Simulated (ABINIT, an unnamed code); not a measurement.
# Barium (Im-3m): electron-phonon coupling, part 5 of 6

Wanted: the coupling constant λ of Barium (Im-3m) at ambient pressure.

ABINIT 10.8.3; DFT PBE, scalar-relativistic, plane waves, PseudoDojo norm-conserving pseudopotentials.

So far, electron-phonon coupling constant: step 10 (electron-phonon sums) 0.271. Also logarithmic mean frequency weighted by the coupling (K): step 10 58.5. The relaxed cell has a = 5.028 Å (conventional setting).

The database entry behind the starting cell differs from later determinations by our own check (0.1 to 0.3 % short, probably kX units), so it need not match the best structure at ambient conditions.

### Step 11. Coupling on the Fermi surface

The same sum with Gaussians of 0.14 eV shows how far λ hangs on the way of summing.

eph.abi reads:

```
# electron-phonon driver
optdriver 7
eph_task 1
getwfk_filepath "nscfo_WFK"
getddb_filepath "all_DDB"
getdvdb_filepath "all_DVDB"
ddb_ngqpt 4 4 4
eph_intmeth 1
eph_fsmear 0.005
eph_fsewin 0.15
symdynmat 0
dipdip 0
dipquad 0
quadquad 0
ph_ngqpt 12 12 12
ph_nqshift 1
ph_qshift 0.0 0.0 0.0
ph_intmeth 1
ph_smear 3.0 meV
ph_ndivsm 8
ph_nqpath 6
ph_qpath 
    0.0 0.0 0.0
    0.5 -0.5 0.5
    0.0 0.0 0.5
    0.0 0.0 0.0
    0.25 0.25 0.25
    0.5 -0.5 0.5
prtphdos 0

# basis, mesh and filling
ecut 21.5
ngkpt 16 16 16
nshiftk 1
shiftk 0.0 0.0 0.0
istwfk *1
occopt 7
tsmear 0.01
nband 11
nstep 100
diemac 1000000.0
prtebands 0
prtgsr 0

# cell and atoms
acell 8.228642739 8.228642739 8.228642739
rprim 
    -0.5773502692 0.5773502692 0.5773502692
    0.5773502692 -0.5773502692 0.5773502692
    0.5773502692 0.5773502692 -0.5773502692
ntypat 1
znucl 56
natom 1
typat 1
xred 
    0.0 0.0 0.0
pp_dirpath "./pseudo"
pseudos "Ba.upf"
```

Command:

```bash
> OMP_NUM_THREADS=1 mpirun -n 4 abinit eph.abi > eph.log
```

eph.abo, the main output file:

```text
[banners, grids, parts of the stress and lines that vanish by symmetry left out]
- input  file    -> eph.abi
- output file    -> eph.abo
- root for input  files -> ephi
- root for output files -> epho

 Symmetries : space group Im -3 m (#229); Bravais cI (body-center cubic)
================================================================================
 Values of the parameters that define the memory need of the present run
     intxc =       0    ionmov =       0      iscf =       7    lmnmax =       6
     lnmax =       6     mgfft =      36  mpssoang =       3    mqgrid =    3001
     natom =       1  nloc_mem =       1    nspden =       1   nspinor =       1
    nsppol =       1      nsym =      48    n1xccc =    2501    ntypat =       1
    occopt =       7   xclevel =       2
-    mband =          11        mffmem =           1         mkmem =          37
       mpw =        2093          nfft =       46656          nkpt =         145
================================================================================
================================================================================

--------------------------------------------------------------------------------
------------- Echo of variables that govern the present computation ------------
--------------------------------------------------------------------------------
-
- outvars: echo of selected default values
-   iomode0 =  0 , fftalg0 =312 , wfoptalg0 =  0
-
- outvars: echo of global parameters not present in the input file
-  max_nthreads =    1
-
 -outvars: echo values of preprocessed input variables --------
            acell      8.2286427390E+00  8.2286427390E+00  8.2286427390E+00 Bohr
              amu      1.37327000E+02
        ddb_ngqpt        4    4    4
           dipdip           0
          dipquad           0
             ecut      2.15000000E+01 Hartree
       eph_fsewin      1.50000000E-01 Hartree
       eph_fsmear      5.00000000E-03 Hartree
      eph_intmeth           1
-          fftalg         312
           istwfk        1    0    0    0    0    0    0    0    1    0
                         0    0    0    0    0    0    0    0    0    0
                         0    0    0    0    0    0    0    0    0    0
                         0    0    0    0    0    0    0    0    0    0
                         0    0    0    0    0    0    0    0    0    0
                       outvar_i_n : Printing only first  50 k-points.
              ixc     -101130
              kpt      0.00000000E+00  0.00000000E+00  0.00000000E+00
                       6.25000000E-02  0.00000000E+00  0.00000000E+00
                       1.25000000E-01  0.00000000E+00  0.00000000E+00
                       1.87500000E-01  0.00000000E+00  0.00000000E+00
                       [...]
                       outvar_i_n : Printing only first  50 k-points.
         kptrlatt       16    0    0      0   16    0      0    0   16
          kptrlen      1.31658284E+02
P           mkmem          37
            natom           1
            nband          11
            ngfft          36      36      36
             nkpt         145
            nstep         100
             nsym          48
           ntypat           1
              occ      2.000000  2.000000  2.000000  2.000000  2.000000  0.000000
                       0.000000  0.000000  0.000000  0.000000  0.000000
                       2.000000  2.000000  2.000000  2.000000  2.000000  0.000000
                       0.000000  0.000000  0.000000  0.000000  0.000000
                       [...]
                       prtocc : prtvol=0, do not print more k-points.
           occopt           7
        optdriver           7
       ph_intmeth        1
        ph_ndivsm           8
         ph_ngqpt       12   12   12
        ph_nqpath           6
         ph_smear      1.10247967E-04 Hartree
        prtebands           0
           prtgsr           0
         prtphdos           0
         quadquad           0
            rprim     -5.7735026920E-01  5.7735026920E-01  5.7735026920E-01
                       5.7735026920E-01 -5.7735026920E-01  5.7735026920E-01
                       5.7735026920E-01  5.7735026920E-01 -5.7735026920E-01
          spgroup         229
        symdynmat        0
           symrel      1  0  0   0  1  0   0  0  1      -1  0  0   0 -1  0   0  0 -1
                      -1 -1 -1   0  0  1   0  1  0       1  1  1   0  0 -1   0 -1  0
                       0  1  0   1  0  0  -1 -1 -1       0 -1  0  -1  0  0   1  1  1
                       0  0  1  -1 -1 -1   1  0  0       0  0 -1   1  1  1  -1  0  0
                       [...]
            typat      1
              wtk        0.00024    0.00293    0.00293    0.00293    0.00293    0.00293
                         0.00293    0.00293    0.00146    0.00586    0.01172    0.01172
                         0.01172    0.01172    0.01172    0.01172    0.00586    0.01172
                         0.01172    0.01172    0.01172    0.00586    0.00586    0.01172
                       [...]
                       outvars : Printing only first  50 k-points.
            znucl       56.00000

================================================================================

 chkinp: Checking input parameters for consistency.

================================================================================
== DATASET  1 ==================================================================
-   mpi_nproc: 4, omp_nthreads: 1 (-1 if OMP is not activated)

--- !DatasetInfo
iteration_state: {dtset: 1, }
dimensions: {natom: 1, nkpt: 145, mband: 11, nsppol: 1, nspinor: 1, nspden: 1, mpw: 2093, }
cutoff_energies: {ecut:  21.5, pawecutdg:  -1.0, }
electrons: {nelect:   1.00000000E+01, charge:   0.00000000E+00, occopt:   7.00000000E+00, tsmear:   1.00000000E-02, }
meta: {optdriver: 7, eph_task: 1, }
...

 mkfilename: getwfk from: nscfo_WFK

 mkfilename: getddb from: all_DDB

 mkfilename: getdvdb from: all_DVDB

- Reading GS states from WFK file: nscfo_WFK
- Reading DDB from file: all_DDB
- Reading DVDB from file: all_DVDB

  ==== Info on the Cryst% object ====
 Real(R)+Recip(G) space primitive vectors, cartesian coordinates (Bohr,Bohr^-1):
 R(1)= -4.7508091  4.7508091  4.7508091  G(1)=  0.0000000  0.1052452  0.1052452
 R(2)=  4.7508091 -4.7508091  4.7508091  G(2)=  0.1052452  0.0000000  0.1052452
 R(3)=  4.7508091  4.7508091 -4.7508091  G(3)=  0.1052452  0.1052452  0.0000000
 Unit cell volume ucvol=  4.2890660E+02 bohr^3
 Angles (23,13,12)=  1.09471221E+02  1.09471221E+02  1.09471221E+02 degrees
 Time-reversal symmetry is present
 Reduced atomic positions [iatom, xred, symbol]:
    1)    0.0000000  0.0000000  0.0000000  Ba

 DDB file with 8 blocks has been read.
- Cannot find dielectric tensor and Born effective charges in DDB file: all_DDB
 Values initialized with zeros.
- Cannot find quadrupole tensor in DDB file: all_DDB
 Values initialized with zeros.
       Homogeneous q point set in the B.Z.
 Grid q points  :       64
  1)   0.00000000E+00  0.00000000E+00  0.00000000E+00
  2)   2.50000000E-01  0.00000000E+00  0.00000000E+00
  3)   5.00000000E-01  0.00000000E+00  0.00000000E+00
  4)  -2.50000000E-01  0.00000000E+00  0.00000000E+00
  5)   0.00000000E+00  2.50000000E-01  0.00000000E+00
  6)   2.50000000E-01  2.50000000E-01  0.00000000E+00
  7)   5.00000000E-01  2.50000000E-01  0.00000000E+00
  8)  -2.50000000E-01  2.50000000E-01  0.00000000E+00
  9)   0.00000000E+00  5.00000000E-01  0.00000000E+00
 10)   2.50000000E-01  5.00000000E-01  0.00000000E+00
 11)   5.00000000E-01  5.00000000E-01  0.00000000E+00
 12)  -2.50000000E-01  5.00000000E-01  0.00000000E+00
 13)   0.00000000E+00 -2.50000000E-01  0.00000000E+00
 14)   2.50000000E-01 -2.50000000E-01  0.00000000E+00
[...]
58)   2.50000000E-01  5.00000000E-01 -2.50000000E-01
 59)   5.00000000E-01  5.00000000E-01 -2.50000000E-01
 60)  -2.50000000E-01  5.00000000E-01 -2.50000000E-01
 61)   0.00000000E+00 -2.50000000E-01 -2.50000000E-01
 62)   2.50000000E-01 -2.50000000E-01 -2.50000000E-01
 63)   5.00000000E-01 -2.50000000E-01 -2.50000000E-01
 64)  -2.50000000E-01 -2.50000000E-01 -2.50000000E-01

 The interatomic forces have been obtained

--- Pseudopotential description ------------------------------------------------
- pspini: atom type   1  psp file is ./pseudo/Ba.upf

   2.67515015E+02                                ecore*ucvol(ha*bohr**3)
--------------------------------------------------------------------------------

 Linear tetrahedron method.
 Mesh step:  10.0 (meV) with npts: 4035
 From emin: -27.3 to emax:  13.1 (eV)
 Number of k-points in the IBZ: 145
 Fermi level:   4.08566083E+00 (eV)
 Total electron DOS at Fermi level in states/eV:   1.21096252E+00
 Total number of electrons at eF:   10.0

- Writing electron DOS to file: epho_EDOS

 ==== Fermi surface info ====
 FS integration done with gaussian method and broadening:  0.1 (meV)
 Total number of k-points in the full mesh: 4096
 For spin: 1
    Number of BZ k-points close to the Fermi surface: 4096 [100.0 %]
    Maximum number of bands crossing the Fermi level: 6
    min band: 5
    Max band: 10

 q-point =    0.000000E+00    0.000000E+00    0.000000E+00
 Mode number    Frequency (Ha)  Linewidth (Ha)  Lambda(q,n)
    1        0.000000E+00    0.000000E+00    0.000000E+00
    2        0.000000E+00    0.000000E+00    0.000000E+00
    3        0.000000E+00    0.000000E+00    0.000000E+00

 q-point =    2.500000E-01    0.000000E+00    0.000000E+00
 Mode number    Frequency (Ha)  Linewidth (Ha)  Lambda(q,n)
    1        7.668464E-05    7.405653E-08    1.216509E-01
    2        1.641758E-04    7.338111E-08    2.629873E-02
    3        2.329370E-04    3.522272E-07    6.270679E-02

 q-point =    5.000000E-01    0.000000E+00    0.000000E+00
 Mode number    Frequency (Ha)  Linewidth (Ha)  Lambda(q,n)
    1        1.069329E-04    7.374253E-07    6.229654E-01
    2        2.350804E-04    3.417292E-07    5.973351E-02
    3        3.342757E-04    1.557671E-07    1.346588E-02

 q-point =    2.500000E-01    2.500000E-01    0.000000E+00
 Mode number    Frequency (Ha)  Linewidth (Ha)  Lambda(q,n)
    1        1.554025E-04    3.925422E-07    1.570142E-01
    2        2.423660E-04    3.674842E-07    6.043160E-02
    3        3.108480E-04    5.135048E-07    5.133544E-02

 q-point =    2.500000E-01    2.500000E-01    2.500000E-01
 Mode number    Frequency (Ha)  Linewidth (Ha)  Lambda(q,n)
    1        2.545738E-04    1.157903E-06    1.725892E-01
    2        2.545738E-04    1.157903E-06    1.725892E-01
[...]
q-point =   -2.500000E-01    2.500000E-01    2.500000E-01
 Mode number    Frequency (Ha)  Linewidth (Ha)  Lambda(q,n)
[...]
3        2.298076E-04    1.563737E-07    2.860248E-02

 q-point =    5.000000E-01    5.000000E-01    2.500000E-01
 Mode number    Frequency (Ha)  Linewidth (Ha)  Lambda(q,n)
    1        2.092264E-04    1.679650E-07    3.706417E-02
    2        2.834696E-04    9.493467E-08    1.141250E-02
    3        3.347317E-04    8.089525E-08    6.974260E-03

 q-point =    5.000000E-01    5.000000E-01    5.000000E-01
 Mode number    Frequency (Ha)  Linewidth (Ha)  Lambda(q,n)
    1        3.356677E-04    2.450562E-07    2.100948E-02
    2        3.356677E-04    2.450562E-07    2.100948E-02
    3        3.356677E-04    2.450563E-07    2.100949E-02

 lambda=   0.2502

== END DATASET(S) ==============================================================
================================================================================

 -outvars: echo values of variables after computation
            acell      8.2286427390E+00  8.2286427390E+00  8.2286427390E+00 Bohr
           etotal      0.0000000000E+00
            fcart      0.0000000000E+00  0.0000000000E+00  0.0000000000E+00
           strten      0.0000000000E+00  0.0000000000E+00  0.0000000000E+00
================================================================================
```

Hardware: 4 MPI ranks of Arm Neoverse V2, shared host.

Numbers from this step:

- electron-phonon coupling constant: 0.2502
- logarithmic mean frequency weighted by the coupling: 51.6 K

Couplings of single modes at the solved wavevectors; frequencies and widths converted from Hartree. Mode couplings:

| q (fractions) | mode | frequency (cm⁻¹) | lambda | linewidth (GHz) |
| --- | --- | --- | --- | --- |
| 0.25 0 0 | 1 | 16.8 | 0.1217 | 0.49 |
| 0.25 0 0 | 2 | 36 | 0.0263 | 0.48 |
| 0.25 0 0 | 3 | 51.1 | 0.0627 | 2.32 |
| 0.5 0 0 | 1 | 23.5 | 0.623 | 4.85 |
| 0.5 0 0 | 2 | 51.6 | 0.0597 | 2.25 |
| 0.5 0 0 | 3 | 73.4 | 0.0135 | 1.02 |
| 0.25 0.25 0 | 1 | 34.1 | 0.157 | 2.58 |
| 0.25 0.25 0 | 2 | 53.2 | 0.0604 | 2.42 |
| 0.25 0.25 0 | 3 | 68.2 | 0.0513 | 3.38 |
| 0.25 0.25 0.25 | 1 | 55.9 | 0.1726 | 7.62 |
| 0.25 0.25 0.25 | 2 | 55.9 | 0.1726 | 7.62 |
| 0.25 0.25 0.25 | 3 | 55.9 | 0.1726 | 7.62 |
| -0.25 0.25 0.25 | 1 | 46.8 | 0.1254 | 3.88 |
| -0.25 0.25 0.25 | 2 | 50.4 | 0.0286 | 1.03 |
| -0.25 0.25 0.25 | 3 | 50.4 | 0.0286 | 1.03 |
| 0.5 0.5 0.25 | 1 | 45.9 | 0.0371 | 1.11 |
| 0.5 0.5 0.25 | 2 | 62.2 | 0.0114 | 0.62 |
| 0.5 0.5 0.25 | 3 | 73.5 | 0.007 | 0.53 |
| 0.5 0.5 0.5 | 1 | 73.7 | 0.021 | 1.61 |
| 0.5 0.5 0.5 | 2 | 73.7 | 0.021 | 1.61 |
| 0.5 0.5 0.5 | 3 | 73.7 | 0.021 | 1.61 |

ω_log is not in the output file: it is worked out here from the mode couplings with the weights of the stars. The run also writes an interpolated α²F; it is smeared by 3 meV, which distorts soft spectra, and is not used here.

λ sums to 0.25 on the q mesh, where the acoustic modes at Γ count as zero, against 0.27 by tetrahedra; the strongest single coupling, 0.62, is that of mode 1 at q = (0.5 0 0).

### Step 12. Coupling on the Fermi surface

The same sum with Gaussians of 0.27 eV shows how far λ hangs on the way of summing.

eph.abi: that of step 11 with these lines changed.

```diff
@@ -8,3 +8,3 @@
 eph_intmeth 1
-eph_fsmear 0.005
+eph_fsmear 0.01
 eph_fsewin 0.15
```

eph.abo, the main output file:

```text
[banners, grids, parts of the stress and lines that vanish by symmetry left out]
- input  file    -> eph.abi
- output file    -> eph.abo
- root for input  files -> ephi
[...]
Symmetries : space group Im -3 m (#229); Bravais cI (body-center cubic)
[...]
mpw =        2093          nfft =       46656          nkpt =         145
[...]
== DATASET  1 ==================================================================
[...]
cutoff_energies: {ecut:  21.5, pawecutdg:  -1.0, }
[...]
Total number of k-points in the full mesh: 4096
[...]
lambda=   0.4029
[...]
fcart      0.0000000000E+00  0.0000000000E+00  0.0000000000E+00
           strten      0.0000000000E+00  0.0000000000E+00  0.0000000000E+00
================================================================================

[key lines of the parts left out:]
Fermi level:   4.08566083E+00 (eV)
```

Hardware: 4 MPI ranks.

Read from the output:

```yaml
electron_phonon_coupling_constant: 0.4029
logarithmic_mean_frequency_weighted_by_the_coupling: 48.5 K
```

Couplings of single modes at the solved wavevectors; frequencies and widths converted from Hartree. Mode couplings:

| q (fractions) | mode | frequency (cm⁻¹) | lambda | linewidth (GHz) |
| --- | --- | --- | --- | --- |
| 0.25 0 0 | 1 | 16.8 | 0.3798 | 1.52 |
| 0.25 0 0 | 2 | 36 | 0.0663 | 1.22 |
| 0.25 0 0 | 3 | 51.1 | 0.0776 | 2.87 |
| 0.5 0 0 | 1 | 23.5 | 0.7835 | 6.1 |
| 0.5 0 0 | 2 | 51.6 | 0.0711 | 2.68 |
| 0.5 0 0 | 3 | 73.4 | 0.0416 | 3.17 |
| 0.25 0.25 0 | 1 | 34.1 | 0.2448 | 4.03 |
| 0.25 0.25 0 | 2 | 53.2 | 0.0857 | 3.43 |
| 0.25 0.25 0 | 3 | 68.2 | 0.0637 | 4.2 |
| 0.25 0.25 0.25 | 1 | 55.9 | 0.1488 | 6.57 |
| 0.25 0.25 0.25 | 2 | 55.9 | 0.1488 | 6.57 |
| 0.25 0.25 0.25 | 3 | 55.9 | 0.1488 | 6.57 |
| -0.25 0.25 0.25 | 1 | 46.8 | 0.1332 | 4.12 |
| -0.25 0.25 0.25 | 2 | 50.4 | 0.0409 | 1.47 |
| -0.25 0.25 0.25 | 3 | 50.4 | 0.0409 | 1.47 |
| 0.5 0.5 0.25 | 1 | 45.9 | 0.143 | 4.26 |
| 0.5 0.5 0.25 | 2 | 62.2 | 0.0275 | 1.51 |
| 0.5 0.5 0.25 | 3 | 73.5 | 0.0313 | 2.39 |
| 0.5 0.5 0.5 | 1 | 73.7 | 0.0187 | 1.44 |
| 0.5 0.5 0.5 | 2 | 73.7 | 0.0187 | 1.44 |
| 0.5 0.5 0.5 | 3 | 73.7 | 0.0187 | 1.44 |

ω_log is not in the output file: it is worked out here from the mode couplings with the weights of the stars. The run also writes an interpolated α²F; it is smeared by 3 meV, which distorts soft spectra, and is not used here.

λ sums to 0.40 on the q mesh, where the acoustic modes at Γ count as zero, against 0.27 by tetrahedra; the strongest single coupling, 0.78, is that of mode 1 at q = (0.5 0 0).

### Step 13. The ways of summing compared

On a dense enough mesh, tetrahedra and narrow Gaussians give the same coupling.

λ by way of summing:

| Fermi-surface sums | lambda (q mesh) | ω_log (K) |
| --- | --- | --- |
| tetrahedra | 0.2705 | 58.5 |
| Gaussian 0.005 Ha | 0.2502 | 51.6 |
| Gaussian 0.01 Ha | 0.4029 | 48.5 |

An estimate of Tc was made after this but is left out, as negligible.

On the q mesh λ spans 0.25 to 0.40, so the value hangs on the way of summing and is not settled.

[end of part 5 of 6]

[Host names and launcher messages were left out of these logs when they were recorded.]

[Logs are printed without paths, hosts, clocks, repeated set-up lines and the standing remarks that a program may print on its own settings, such as how far it seeks lower states.]

[Hosts, paths, dates, database ids (printed as entryN), source tags and the programs' standing remarks are cut or masked in the printed files.]
